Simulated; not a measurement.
Entries from a set of simulations; values are calculated unless marked as measured.

**Mg (P6_3/mmc, 2 atoms in the cell): from the cell to its phonons**

It takes space group P6_3/mmc (No. 194, hexagonal). Conventional cell: a = 3.191 Å, b = 3.191 Å, c = 5.101 Å, α = 90.00°, β = 90.00°, γ = 120.00°. Nearest to Mg lie 12 Mg at 3.15 to 3.19 Å.

* method: DFT PBEsol, scalar-relativistic, plane waves, PAW; PAW set soft_1
* program: unnamed code
* settings of one run: cutoff 420 eV, 15×15×8 k-mesh, 3×3×2 q-mesh, Methfessel-Paxton occupations, smearing width 0.2 eV, PAW set soft 1
* cost: 4 runs, 94 s in all on 4 threads of Arm Neoverse V1, shared host (the runs of this entry)
* notes: With no gap, or one that is small against the smearing, the frequencies hang on the k mesh and the smearing, most of all near Kohn anomalies. The PAW files were made for PBE and serve the other functionals too. These are harmonic frequencies at zero temperature: anharmonic shifts, linewidths and thermal expansion are left out.
* space group after relaxation (within 0.01 Å): P6_3/mmc
* volume per atom: 22.5 Å³
* electronic character: no gap on this mesh
* highest optical mode at the zone centre (no LO-TO term): 256 cm⁻¹
* lowest optical zone-centre mode: 131 cm⁻¹
* lowest mode on the q mesh (acoustic modes at Γ apart): 97.9 cm⁻¹
* highest frequency on the path or at a solved wavevector: 256 cm⁻¹
* zero-point energy per atom: 32.1 meV
* heat capacity at 300 K: 23.5 J/(mol atoms K)
* vibrational entropy at 300 K: 31.5 J/(mol atoms K)
* Debye temperature (second moment): 332 K
* imaginary modes on the 3×3×2 q mesh: none

The structure is a minimum as far as tested: no mode is imaginary at the 6 irreducible wavevectors of the 3×3×2 mesh, and the softest away from the acoustic zeros lies at 98 cm⁻¹. The optical modes at Γ span 131 to 256 cm⁻¹.

[Hosts, paths, dates, database ids (printed as entryN), source tags and the programs' standing remarks are cut or masked in the printed files.]
